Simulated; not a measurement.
# ThTi2O6 (C2/m) (108 atoms): geometry optimisation, part 2 of 2

Wanted: the relaxed structure of ThTi2O6 (C2/m) (108 atoms) and its electronic structure.

Kohn-Sham DFT, PBE, norm-conserving pseudopotentials, plane waves.

The cell: 12 Th, 24 Ti and 72 O. Sampling is at Γ alone, for a cell whose shortest periodic width is 9 Å. No spin–orbit coupling is included.

So far. Step 3 (Relaxation): The relaxation changed the energy by -45.7 meV/atom, and atoms moved by 0.092 Å r.m.s., 0.23 Å at most.

## 5. Single point at the relaxed geometry

One more single point at the end of the walk gives the fuller output and checks the residual forces.

Input file input.yaml:

```yaml
crystal:
  lattice:
    - [9.822, 0.0, 0.0]
    - [0.0, 11.472, 0.0]
    - [-6.78784, 0.0, 12.32665]
  atoms:
    - { symbol: Th, position: [0.9999, 0.99974, 0.99986] }
    - { symbol: Th, position: [0.49991, 0.1664, 0.99985] }
    - { symbol: Ti, position: [0.8226, 0.99972, 0.1959] }
    - { symbol: Ti, position: [0.17698, 0.99971, 0.30372] }
    - { symbol: Ti, position: [0.32268, 0.16645, 0.19593] }
    - { symbol: Ti, position: [0.6771, 0.16633, 0.30377] }
    - { symbol: O, position: [0.77906, 0.16641, 0.20149] }
    - { symbol: O, position: [0.22081, 0.16641, 0.29828] }
    - { symbol: O, position: [0.27906, 0.99974, 0.20154] }
    - { symbol: O, position: [0.72036, 0.99973, 0.29792] }
    - { symbol: O, position: [0.97678, 0.99976, 0.15566] }
    - { symbol: O, position: [0.02285, 0.99971, 0.34398] }
    - { symbol: O, position: [0.47676, 0.16651, 0.15565] }
    - { symbol: O, position: [0.52304, 0.16632, 0.34407] }
    - { symbol: O, position: [0.65536, 0.99968, 0.05362] }
    - { symbol: O, position: [0.34405, 0.99972, 0.44609] }
    - { symbol: O, position: [0.15539, 0.16646, 0.05368] }
    - { symbol: O, position: [0.84449, 0.1663, 0.44598] }
    - { symbol: Th, position: [0.00027, 0.99973, 0.5] }
    - { symbol: Th, position: [0.4995, 0.1664, 0.49971] }
    - { symbol: Ti, position: [0.82255, 0.9997, 0.6959] }
    - { symbol: Ti, position: [0.17695, 0.9998, 0.8037] }
    - { symbol: Ti, position: [0.32266, 0.16644, 0.69592] }
    - { symbol: Ti, position: [0.67706, 0.16638, 0.80376] }
    - { symbol: O, position: [0.77921, 0.1664, 0.70166] }
    - { symbol: O, position: [0.22054, 0.1664, 0.79804] }
    - { symbol: O, position: [0.27879, 0.99973, 0.70132] }
    - { symbol: O, position: [0.72059, 0.99973, 0.79814] }
    - { symbol: O, position: [0.97662, 0.99969, 0.6556] }
    - { symbol: O, position: [0.02293, 0.99979, 0.84402] }
    - { symbol: O, position: [0.47684, 0.1665, 0.6557] }
    - { symbol: O, position: [0.52288, 0.16633, 0.844] }
    - { symbol: O, position: [0.65513, 0.99976, 0.55371] }
    - { symbol: O, position: [0.34424, 0.99979, 0.94599] }
    - { symbol: O, position: [0.1556, 0.16648, 0.55357] }
    - { symbol: O, position: [0.84425, 0.16635, 0.94607] }
    - { symbol: Th, position: [0.99967, 0.33307, 0.99976] }
    - { symbol: Th, position: [0.49995, 0.49973, 0.99987] }
    - { symbol: Ti, position: [0.82266, 0.33306, 0.19592] }
    - { symbol: Ti, position: [0.17706, 0.3331, 0.30375] }
    - { symbol: Ti, position: [0.32261, 0.49975, 0.19591] }
    - { symbol: Ti, position: [0.67701, 0.49967, 0.30375] }
    - { symbol: O, position: [0.77897, 0.49974, 0.20147] }
    - { symbol: O, position: [0.22054, 0.49974, 0.29806] }
    - { symbol: O, position: [0.2792, 0.33307, 0.20165] }
    - { symbol: O, position: [0.72066, 0.33306, 0.29814] }
    - { symbol: O, position: [0.97681, 0.33297, 0.15566] }
    - { symbol: O, position: [0.02291, 0.33313, 0.34399] }
    - { symbol: O, position: [0.47673, 0.49978, 0.15565] }
    - { symbol: O, position: [0.52291, 0.49976, 0.34402] }
    - { symbol: O, position: [0.65547, 0.33307, 0.05359] }
    - { symbol: O, position: [0.34421, 0.33319, 0.44607] }
    - { symbol: O, position: [0.15531, 0.4997, 0.05366] }
    - { symbol: O, position: [0.84422, 0.49967, 0.44605] }
    - { symbol: Th, position: [0.99988, 0.33307, 0.49983] }
    - { symbol: Th, position: [0.50003, 0.49974, 0.49993] }
    - { symbol: Ti, position: [0.82261, 0.33298, 0.6959] }
    - { symbol: Ti, position: [0.17702, 0.33311, 0.80373] }
    - { symbol: Ti, position: [0.32257, 0.49976, 0.69589] }
    - { symbol: Ti, position: [0.67699, 0.49974, 0.80373] }
    - { symbol: O, position: [0.77888, 0.49972, 0.70141] }
    - { symbol: O, position: [0.22046, 0.49974, 0.79802] }
    - { symbol: O, position: [0.27902, 0.33308, 0.70148] }
    - { symbol: O, position: [0.7207, 0.33307, 0.79821] }
    - { symbol: O, position: [0.97669, 0.33294, 0.65561] }
    - { symbol: O, position: [0.02294, 0.33317, 0.84401] }
    - { symbol: O, position: [0.4767, 0.49974, 0.65565] }
    - { symbol: O, position: [0.52287, 0.4997, 0.844] }
    - { symbol: O, position: [0.65533, 0.33296, 0.55364] }
    - { symbol: O, position: [0.34435, 0.33307, 0.94597] }
    - { symbol: O, position: [0.15534, 0.4998, 0.55362] }
    - { symbol: O, position: [0.84419, 0.49977, 0.94604] }
    - { symbol: Th, position: [0.99983, 0.6664, 0.99986] }
    - { symbol: Th, position: [0.49968, 0.83307, 0.99977] }
    - { symbol: Ti, position: [0.82262, 0.66642, 0.19593] }
    - { symbol: Ti, position: [0.17705, 0.66635, 0.30376] }
    - { symbol: Ti, position: [0.32267, 0.83308, 0.19594] }
    - { symbol: Ti, position: [0.67707, 0.8331, 0.30376] }
    [... 24 atom lines left out ...]
    - { symbol: O, position: [0.47678, 0.83304, 0.65568] }
    - { symbol: O, position: [0.52291, 0.83312, 0.84401] }
    - { symbol: O, position: [0.65541, 0.6665, 0.55361] }
    - { symbol: O, position: [0.34422, 0.66634, 0.94601] }
    - { symbol: O, position: [0.15551, 0.83292, 0.55359] }
    - { symbol: O, position: [0.84431, 0.83308, 0.94605] }
kpoints:
  mp_grid: { grid: [1, 1, 1] }
hamiltonian:
  xc: pbe
  pseudopotentials: { kind: nc, accuracy: standard }
scf:
  occupations: { method: fermi_dirac, width: 0.025 }
output:
  forces: true
  stress: true
  populations: true
  dos:
    method: { smearing: { sigma: 0.1 } }
    de: 0.1
    projected: { site_lists: { O: [O], Th: [Th], Ti: [Ti] } }
  eigenvalues: true
  write_density: true
  write_potential: true
  volumetric_format: npy
```

Run with:

```sh
$ dft run input.yaml --threads 4 --pin off --max-ram 15872MiB --backend cpu --events-out ev --progress --plain --runs-dir out
```

Numbers of over 12 decimals in the logs are rounded to 6 here.

The log of the run:

```text
Th: projections on atomic orbitals take those of the free atom [Xe 4f14] 5d10 5f0 6s2 6p6 6d2 7s2, of charge +0.00 (hamiltonian.pseudopotentials.projection_atoms)
[...]
Crystal: 108 atoms, lattice volume = 1388.942 Å³
Basis set: ecut = 1142.878222 eV, 121763 PW (Γ), exchange–correlation on 240×256×320 points (8 copies of the dense FFT grid, shifted against one another)
Bands: 600, of which v1, the nominal top of the filled ones, is band 492 counted from 1 (491 counted from 0)
Symmetry: 1 space group operations
[...]
k-points: 1
[...]
SCF iter   1: F=—  HF=-128067.000891 eV  |F-HF|=—  |Δ(HF+E_count)|=         —  Δρ=9.79e-2  dr2=2.77e2  ethr=3.10e-3  ⟨swp⟩=7.0  Hψ=2364  notcnv=0  defer=5
[...]
SCF iter  14: F=-128012.373330 eV  HF=-128012.373330 eV  |F-HF|=4.69e-9  |Δ(HF+E_count)|=   2.36e-8  Δρ=1.27e-6  dr2=2.29e-8  ethr=1.02e-11  ⟨swp⟩=53.0  Hψ=10001  notcnv=0
SCF 1 converged in 14 iterations: F = -128012.373330 eV  dr2 = 2.29e-8
SCF converged after 14 iterations
Free energy (F): -128012.373330 eV
[...]
Internal energy: -128012.373330 eV  (E = F + TS)
E sigma→0 (E₀):  -128012.373330 eV
Fermi energy:    10.851546 eV
[...]
--- Forces (eV/Å), atoms counted from 1 ---
  atom   1  Th     0.00032290    -0.00024473     0.00026613
  atom   2  Th     0.00003958     0.00055616     0.00000081
  atom   3  Ti     0.00101382    -0.00077687    -0.00292640
  atom   4  Ti    -0.00167006     0.00171212     0.00300875
  atom   5  Ti     0.00168234     0.00020854    -0.00069033
  atom   6  Ti    -0.00173917     0.00176298     0.00250104
  atom   7  O     -0.00065426    -0.00122944    -0.00047200
  atom   8  O     -0.00038631    -0.00167059    -0.00051802
  atom   9  O      0.00011029     0.00065585    -0.00020147
  atom  10  O      0.00111373     0.00128243     0.00150389
  atom  11  O     -0.00164547    -0.00026917     0.00013449
  atom  12  O     -0.00057652     0.00048272    -0.00196929
  atom  13  O     -0.00248094    -0.00053841     0.00064418
  atom  14  O      0.00102191    -0.00004403    -0.00252044
[...]
atom 107  O     -0.00115754     0.00036838     0.00245443
  atom 108  O     -0.00044349    -0.00023950    -0.00143899
  max |Σ_I F_I| component: 3.30e-5 eV/Å
--- Stress (GPa, compression-positive) ---
        3.258739      -0.000135      -0.170734
       -0.000135       2.416711       0.000107
       -0.170734       0.000107       2.603422
  P = ⅓ Tr σ = 2.7596 GPa (27.596 kbar)
--- Band table (eV) ---
[...]
--- Löwdin populations: 108 sites ---
  site symbol       q [e]
     0     Th     20.8380
     1     Th     20.8380
     2     Ti     10.6274
[...]
107      O      6.5468
  spilling = 0.002504 (of n_electrons = 984.000000)
```

Elapsed: 2.8 min, on 4 threads of Intel Xeon Platinum 8259CL at 2.50GHz (Skylake/Cascade Lake), shared host; peak memory 7.9 GiB; 11 min of CPU time.

Numbers from this run:

* free energy: -128012.3733 eV
* free energy per atom: -1185.2998 eV/atom
* SCF cycles: 14
* pressure: 2.76 GPa
* r.m.s. force component: 0.00144 eV/Å
* longest force: 0.00454 eV/Å
* Fermi energy: 10.85 eV
* gap (highest filled to lowest empty level): 3.106 eV
* spilling of the projection: 0.002504

Löwdin charges by element and coordination (they lack the spilled electrons, 0.023 e an atom on average):

```tsv
element	coordination	atoms	mean charge (e)	spread	least	most
O	all	72	-0.617	0.0619	-0.698	-0.547
O	3	48	-0.577	0.0299	-0.607	-0.547
O	4	24	-0.698	1.0e-4	-0.698	-0.697
Th	all	12	1.16	1.0e-4	1.16	1.16
Ti	all	24	1.37	0	1.37	1.37
```

Density of states as counts of states in windows of 1 eV (from the Fermi level), total and the larger projections:

```tsv
from (eV)	to (eV)	total	O p	Ti d
-14	-13	12.9	0.8	0.2
-13	-6	0.0	0.0	0.0
-6	-5	71.5	50.7	12.4
-5	-4	113.7	82.7	19.6
-4	-3	81.8	64.5	8.5
-3	-2	122.4	107.3	6.0
-2	-1	42.5	38.0	1.0
-1	1	0.0	0.0	0.0
1	2	23.5	1.9	20.4
2	3	119.6	17.0	93.6
```

Between -26 and -14 eV lie 203 more states.

The stored curve holds about 648 of the 984 electrons; the rest, give or take the few that broadening carries across the Fermi level, lie in deeper levels below its range.

The levels nearest the highest filled one (over half full), pooled over k-points and spins:

```tsv
level less the highest filled one (eV)	occupation
-0.131	2
-0.130	2
-0.0904	2
-0.0613	2
-0.0611	2
0	2
3.11	0
3.19	0
3.30	0
3.35	0
3.41	0
3.43	0
```

Valence density in the ac plane at fractional y = 0.166, with atoms of Th and Ti and O within 0.2 Å of it. It is the smooth field of the valence electrons, not physical close to the nuclei.

Values in e/Å³, 13 rows by 16 columns, each cell a mean:
```
0.1 0.2 0.1 0.0 0.0 0.2 1.5 5.2 3.7 0.7 0.1 0.1 1.2 4.3 2.7 0.3
0.0 0.0 0.1 0.3 0.5 0.3 0.2 0.9 3.2 2.1 0.6 1.3 1.2 1.1 0.2 0.0
0.0 0.1 1.2 4.5 2.8 0.4 0.4 1.7 2.6 1.5 6.0 5.7 0.9 0.2 0.1 0.0
0.0 0.1 0.5 0.8 2.6 5.2 2.4 0.8 1.1 0.7 0.9 1.2 3.7 2.5 0.3 0.0
0.0 0.1 0.2 0.6 3.1 2.8 1.4 4.5 2.8 0.3 0.2 1.1 1.8 0.4 0.0 0.0
0.1 1.0 4.0 2.7 0.3 0.1 0.4 1.2 3.0 1.7 0.3 0.1 0.0 0.0 0.1 0.1
0.2 0.9 1.4 0.3 0.0 0.1 1.4 6.9 6.0 2.4 0.2 0.0 0.3 1.9 1.9 0.4
0.0 0.0 0.0 0.0 0.1 0.2 0.7 1.7 1.3 0.8 0.2 0.2 1.6 3.5 1.4 0.1
0.0 0.0 0.4 2.3 2.2 0.4 0.2 1.9 4.7 2.2 3.0 4.7 1.1 0.2 0.1 0.0
0.0 0.1 1.3 3.1 1.5 1.9 1.2 0.6 0.6 1.1 4.2 2.6 1.3 1.2 0.2 0.0
0.0 0.1 0.1 0.4 4.7 6.0 2.2 2.9 3.0 0.5 0.2 1.7 4.2 1.8 0.1 0.0
0.0 0.2 1.5 1.7 0.7 0.3 1.0 2.6 1.2 0.4 0.2 0.3 0.2 0.0 0.0 0.0
0.2 1.6 3.9 1.6 0.1 0.1 0.5 3.8 5.5 3.3 0.3 0.0 0.0 0.2 0.4 0.2
```
Columns run along a (9.8 Å), rows up along c (14.1 Å). Atoms in or near the plane, at fractional coordinates: Th at (0.50, 0.00), Ti at (0.32, 0.20), Ti at (0.68, 0.30), O at (0.78, 0.20), O at (0.22, 0.30), O at (0.48, 0.16), O at (0.52, 0.34), O at (0.16, 0.05), O at (0.84, 0.45), Th at (0.50, 0.50), Ti at (0.32, 0.70), Ti at (0.68, 0.80), O at (0.78, 0.70), O at (0.22, 0.80) and more.

Electrostatic potential energy in the ac plane at fractional y = 0.166, with atoms of Th and Ti and O within 0.2 Å of it. With pseudopotentials it is smooth inside the atoms' cores, unlike the true potential.

Values in eV, 13 rows by 16 columns, each cell a mean:
```
 14  15  16  15  14   7 -22 -64 -43  -3  12  14   6 -40 -12  12
 16  16  16  14  11  11   8   3 -26  -4   4  -9  -2   4  14  15
 16  16   5 -41 -14   9   8  -1 -16  -9 -77 -73  -4  12  15  16
 16  16  12   5 -25 -70 -27   5   4   3  -4   0 -33  -9  14  16
 16  15  12   2 -34 -31  -1 -40 -15  11  12   6  -2  13  16  16
 14   6 -36 -12  12  14  10  -9 -37 -24   4  12  15  16  16  15
 13   8   3  14  14   9 -19 -72 -48 -33   7  14  14  -4  -3  12
 15  16  16  15  14   8  -6 -22  -7   6  13  11   0 -29   2  14
 16  16  13 -10  -6  12  12  -2 -45  -9 -35 -59  -8  11  15  16
 16  15   5 -23  -4 -17  -8   7   8  -8 -51 -26  -1   5  15  16
 16  16  14   3 -55 -82 -19 -22 -16  10  11   0 -39  -2  15  16
 15  14   0  -4   2   7   7 -15  -2   2   9  12  14  16  16  16
 13   1 -35   0  15  13  -1 -45 -58 -49   3  13  15  15  13  13
```
Columns run along a (9.8 Å; values clipped at the 3rd and 97th percentile), rows up along c (14.1 Å). Atoms in or near the plane, at fractional coordinates: Th at (0.50, 0.00), Ti at (0.32, 0.20), Ti at (0.68, 0.30), O at (0.78, 0.20), O at (0.22, 0.30), O at (0.48, 0.16), O at (0.52, 0.34), O at (0.16, 0.05), O at (0.84, 0.45), Th at (0.50, 0.50), Ti at (0.32, 0.70), Ti at (0.68, 0.80), O at (0.78, 0.70), O at (0.22, 0.80) and more.

Mean Löwdin charges: O -0.62, Th +1.16, Ti +1.37 e. The largest share in the top eV of filled states is O p (90 % of the projected weight), and in the lowest eV of empty states Ti d (83 % of the projected weight).

The surroundings of Th55, one of the 12 Th atoms, nearest first, numbered as they follow in the input and with coordinates relative to it.

```tsv
atom	x	y	z	distance (Å)	bonds	Löwdin charge (e)
Th55	0.00	0.00	0.00	0.00	8	1.16
O48	1.28	0.00	-1.92	2.31	3	-0.61
O65	-1.29	0.00	1.92	2.31	3	-0.61
O54	-1.16	1.91	-0.66	2.33	3	-0.55
O35	1.16	-1.91	0.66	2.33	3	-0.55
O71	1.16	1.91	0.66	2.33	3	-0.55
O18	-1.16	-1.91	-0.66	2.33	3	-0.55
O63	1.37	0.00	2.49	2.84	4	-0.70
O46	-1.37	0.00	-2.49	2.84	4	-0.70
Ti59	1.84	1.91	2.42	3.59	6	1.37
Ti23	1.84	-1.91	2.42	3.59	6	1.37
Ti42	-1.84	1.91	-2.42	3.59	6	1.37
Ti6	-1.84	-1.91	-2.42	3.59	6	1.37
```

The column of bonds counts only the pairs O-Ti within 2.64 Å, O-Th within 3.18 Å; other neighbours, such as metal atoms beside each other in a compound, aren't counted, and periodic images can show an atom twice.

## 6. Outcome

| Item | Value |
| --- | --- |
| energy change in the relaxation | -45.74 meV/atom |
| r.m.s. displacement | 0.092 Å |
| largest displacement | 0.226 Å |
| free energy per atom | -1185.2998 eV/atom |
| density | 6.08 g/cm³ |
| pressure | 2.76 GPa |
| r.m.s. force component | 0.00144 eV/Å |
| gap (highest filled to lowest empty level) | 3.106 eV |
| wall time of the 3 DFT runs | 10 min |

In words: Relaxation lowers the energy by 45.7 meV/atom and moves atoms by 0.092 Å r.m.s.; the r.m.s. force component goes from 0.84 to 0.0014 eV/Å. By the final cutoffs no bond was broken or made. From the first step to the last the energy fell by 4.940 eV, and the largest move was 0.23 Å (O9). The O-Th bonds change most in mean length: from 2.507 Å (spread 0.266) to 2.455 Å (spread 0.223). With the cutoffs above, 67 % of O atoms have 3, all Th atoms have 8 and all Ti atoms have 6 bonded neighbours. The highest filled and lowest empty levels differ by 3.11 eV at Γ alone; the mesh holds the band edges only if they fold onto it, so the gap at this level can be narrower or closed.

**Limits.** The pressure of 2.8 GPa says that the cell would expand at this level of theory.

[Logs are printed without paths, hosts, clocks, repeated set-up lines and the standing remarks that a program may print on its own settings, such as how far it seeks lower states.]

[Hosts, paths, dates, database ids (printed as entryN), source tags and the programs' standing remarks are cut or masked in the printed files.]
